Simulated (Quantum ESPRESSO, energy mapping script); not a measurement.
# VS2 monolayer: exchange couplings from total energies, part 2 of 2

How strongly do the moments of VS2 monolayer couple under LDA+U (4 eV), QE, GBRV? The plan is to run several orders and fit a Heisenberg model.

LDA with U = 4 eV on V d, ortho-atomic projectors; plane waves, U on orthogonalised atomic orbitals unless named otherwise, collinear spin, no spin–orbit coupling.

So far. Step 3 (Run 2 (compensated +−; cell A, 6 atoms)): The run ends antiferromagnetic, 83.53 meV a magnetic atom above the parallel order of its cell, a difference that unlike orbital or electronic states can set, not exchange alone. Step 4 (Run 3 (parallel; cell B, 9 atoms)): The run ends ferromagnetic. For each magnetic atom its energy differs from the parallel run of the first cell by 0.70 meV, an error that one common reference would have brought in.

### 5. Run 4 (uncompensated ++−; cell B, 9 atoms)

Level of this step: LDA with U = 4 eV on V d, ortho-atomic projectors, GBRV potentials (Quantum ESPRESSO).

This order reverses 2.67 of the 6 neighbours at 3.19 Å and 4 of the 6 neighbours at 5.52 Å, counted for an average magnetic atom.

The input, pw.in:

```
&control
  calculation = 'scf'
  prefix = 'pw'
  outdir = './tmp/'
  pseudo_dir = './pseudo/'
  verbosity = 'low'
/
&system
  ibrav = 0
  nat = 9
  ntyp = 3
  ecutwfc = 45
  ecutrho = 360
  nbnd = 54
  occupations = 'smearing'
  smearing = 'fd'
  degauss = 0.00367493
  nspin = 2
  starting_magnetization(1) = 0.1538
  starting_magnetization(2) = -0.1538
/
&electrons
  conv_thr = 2.2e-08
  electron_maxstep = 120
  mixing_beta = 0.3
  mixing_mode = 'plain'
/
ATOMIC_SPECIES
  V1 50.9415 V.upf
  V2 50.9415 V.upf
  S 32.0600 S.upf
CELL_PARAMETERS angstrom
  3.18781779 0.00000000 0.00000000
  -4.78172668 8.28219355 0.00000000
  0.00000000 0.00000000 17.96166500
ATOMIC_POSITIONS crystal
  V1 0.33333300 0.22222233 0.50000000
  V1 0.33333300 0.55555567 0.50000000
  V2 0.33333300 0.88888900 0.50000000
  S 0.66666633 0.11111122 0.58244400
  S 0.66666633 0.44444456 0.58244400
  S 0.66666633 0.77777789 0.58244400
  S 0.66666633 0.11111122 0.41755600
  S 0.66666633 0.44444456 0.41755600
  S 0.66666633 0.77777789 0.41755600
K_POINTS automatic
  9 3 1 0 0 0
HUBBARD {ortho-atomic}
U V1-3d 4
U V2-3d 4
```

Started as:

```
$ OMP_NUM_THREADS=1 mpirun -n 4 pw.x -nk 4 -in pw.in > pw.out
```

The log of the run:

```text
[banner, memory and clock lines left out]
Program PWSCF v.7.5 starts
[...]
unit-cell volume          =    3200.2364 (a.u.)^3
     number of atoms/cell      =            9
[...]
number of electrons       =        75.00
     number of Kohn-Sham states=           54
     kinetic-energy cutoff     =      45.0000  Ry
     charge density cutoff     =     360.0000  Ry
     scf convergence threshold =      2.2E-08
[...]
estimated scf accuracy    <       0.00000001 Ry
[...]
one-electron contribution =   -2779.60110087 Ry
     hartree contribution      =    1389.90372625 Ry
     xc contribution           =    -108.66021939 Ry
     ewald contribution        =     918.09196207 Ry
     Hubbard energy            =       0.85599520 Ry
     total magnetization       =     1.00 Bohr mag/cell
     absolute magnetization    =     4.37 Bohr mag/cell
     convergence has been achieved in  29 iterations
[...]
[key lines of the parts left out:]
!    total energy              =    -579.40964459 Ry
```

The job ended after 5 min (4 MPI ranks of Arm Neoverse V2, shared host; peak memory 2.7 GiB).

The run ends ferrimagnetic, 52.98 meV a magnetic atom above the parallel order of its cell, a difference that unlike orbital or electronic states can set, not exchange alone.

### 6. Run 5 (parallel; cell C, 9 atoms)

The parallel order again, as the reference for this cell.

This run holds the same structure in another cell (a 3.188 → 5.521 Å, γ 120.0 → 30.0°).

The input, pw.in:

```
&control
  calculation = 'scf'
  prefix = 'pw'
  outdir = './tmp/'
  pseudo_dir = './pseudo/'
  verbosity = 'low'
/
&system
  ibrav = 0
  nat = 9
  ntyp = 2
  ecutwfc = 45
  ecutrho = 360
  nbnd = 57
  occupations = 'smearing'
  smearing = 'fd'
  degauss = 0.00367493
  nspin = 2
  starting_magnetization(1) = 0.1538
/
&electrons
  conv_thr = 2.2e-08
  electron_maxstep = 120
  mixing_beta = 0.3
  mixing_mode = 'plain'
/
ATOMIC_SPECIES
  V 50.9415 V.upf
  S 32.0600 S.upf
CELL_PARAMETERS angstrom
  0.00000000 5.52146237 0.00000000
  -4.78172668 8.28219355 0.00000000
  0.00000000 0.00000000 17.96166500
ATOMIC_POSITIONS crystal
  V 0.33333300 0.00000033 0.50000000
  V 0.33333300 0.33333367 0.50000000
  V 0.33333300 0.66666700 0.50000000
  S 0.66666633 0.66666700 0.58244400
  S 0.66666633 0.00000033 0.58244400
  S 0.66666633 0.33333367 0.58244400
  S 0.66666633 0.66666700 0.41755600
  S 0.66666633 0.00000033 0.41755600
  S 0.66666633 0.33333367 0.41755600
K_POINTS automatic
  9 9 1 0 0 0
HUBBARD {ortho-atomic}
U V-3d 4
```

The log of the run:

```text
[banner, memory and clock lines left out]
Program PWSCF v.7.5 starts
[...]
unit-cell volume          =    3200.2364 (a.u.)^3
     number of atoms/cell      =            9
[...]
number of electrons       =        75.00
     number of Kohn-Sham states=           57
     kinetic-energy cutoff     =      45.0000  Ry
     charge density cutoff     =     360.0000  Ry
[...]
The total energy is F=E-TS. E is the sum of the following terms:
     one-electron contribution =   -2779.82204233 Ry
     hartree contribution      =    1390.07379225 Ry
     xc contribution           =    -108.66544389 Ry
     ewald contribution        =     918.09196260 Ry
     Hubbard energy            =       0.90032153 Ry
     total magnetization       =     3.00 Bohr mag/cell
     absolute magnetization    =     5.57 Bohr mag/cell
     convergence has been achieved in  20 iterations
[key lines of the parts left out:]
!    total energy              =    -579.42145301 Ry
the Fermi energy is    -1.6345 ev
```

Run time: 5.8 min. Hardware: 4 MPI ranks; peak memory 3 GiB.

The run ends ferromagnetic. For each magnetic atom its energy differs from the parallel run of the first cell by 0.20 meV, an error that one common reference would have brought in.

### 7. Run 6 (uncompensated ++−; cell C, 9 atoms)

Reversing part of the moments probes the couplings between the two sets.

pw.in: that of step 6 with these lines changed.

```diff
@@ -10,6 +10,6 @@
   nat = 9
-  ntyp = 2
+  ntyp = 3
   ecutwfc = 45
   ecutrho = 360
-  nbnd = 57
+  nbnd = 54
   occupations = 'smearing'
@@ -19,2 +19,3 @@
   starting_magnetization(1) = 0.1538
+  starting_magnetization(2) = -0.1538
 /
@@ -27,3 +28,4 @@
 ATOMIC_SPECIES
-  V 50.9415 V.upf
+  V1 50.9415 V.upf
+  V2 50.9415 V.upf
   S 32.0600 S.upf
@@ -34,5 +36,5 @@
 ATOMIC_POSITIONS crystal
-  V 0.33333300 0.00000033 0.50000000
-  V 0.33333300 0.33333367 0.50000000
-  V 0.33333300 0.66666700 0.50000000
+  V1 0.33333300 0.00000033 0.50000000
+  V1 0.33333300 0.33333367 0.50000000
+  V2 0.33333300 0.66666700 0.50000000
   S 0.66666633 0.66666700 0.58244400
@@ -46,2 +48,3 @@
 HUBBARD {ortho-atomic}
-U V-3d 4
+U V1-3d 4
+U V2-3d 4
```

The log of the run:

```text
Program PWSCF v.7.5 starts
[...]
unit-cell volume          =    3200.2364 (a.u.)^3
     number of atoms/cell      =            9
[...]
number of electrons       =        75.00
     number of Kohn-Sham states=           54
     kinetic-energy cutoff     =      45.0000  Ry
     charge density cutoff     =     360.0000  Ry
     scf convergence threshold =      2.2E-08
[...]
Exchange-correlation=  SLA  PZ   NOGX NOGC
[...]
total energy              =    -579.34732141 Ry
     estimated scf accuracy    <       0.16228561 Ry
     total magnetization       =     1.54 Bohr mag/cell
     absolute magnetization    =     5.31 Bohr mag/cell
     iteration #  4     ecut=    45.00 Ry     beta= 0.30
[...]
total energy              =    -579.36522707 Ry
     estimated scf accuracy    <       0.17275019 Ry
     total magnetization       =     1.00 Bohr mag/cell
     absolute magnetization    =     5.24 Bohr mag/cell
     iteration #  5     ecut=    45.00 Ry     beta= 0.30
```

Wall time 96 s (4 MPI ranks); peak memory 2.9 GiB.

The run was stopped unfinished when the time set aside for it ran out, so what it printed is not taken as a result.

### 8. The fit

Each energy difference is a sum of couplings weighted by the pairs that the order reverses. A few near shells are fitted to the differences by least squares. Energies are those extrapolated to zero occupation width, not the free energies F.

The orders side by side; each is measured from the parallel order in the same cell and on the same mesh:

| order | atoms | energy (meV a magnetic atom) | moments (μB) | moments kept as typed | opposed neighbours at 3.19, 5.52 Å |
| --- | --- | --- | --- | --- | --- |
| parallel in cell A | 6 | 0.00 | 1.17 | yes | 0, 0 |
| compensated +− in cell A | 6 | 83.53 | 0.96 | yes | 4, 4 |
| parallel in cell B | 9 | 0.00 | 1.18 | yes | 0, 0 |
| uncompensated ++− in cell B | 9 | 52.98 | 0.98 to 1.11 | yes | 2.67, 4 |
| parallel in cell C | 9 | 0.00 | 1.18 | yes | 0, 0 |

The Heisenberg fit (each pair counts twice, positive J is ferromagnetic):

```
pair  distance (Å)  neighbours  J (meV)
 V–V          3.19           6     11.5
 V–V          5.52           6    -1.02
```

### 9. Summary of results

```yaml
couplings: not to be trusted
```

What this shows: The warning signs here (open shells started apart) can come from unlike orbital states, and these open shells were not started from one set of occupation matrices, so the fitted couplings are not taken as the crystal's.

[Logs and program files are shortened in this print: banners, set-up blocks, solver, clock and traceback lines can be left out without a mark of their own.]

[Logs are printed without paths, hosts, clocks, repeated set-up lines and the standing remarks that a program may print on its own settings, such as how far it seeks lower states.]

[Hosts, paths, dates, database ids (printed as entryN), source tags and the programs' standing remarks are cut or masked in the printed files.]

[Where a cell is said to come from a database of computed structures, the database is the Materials Project.]
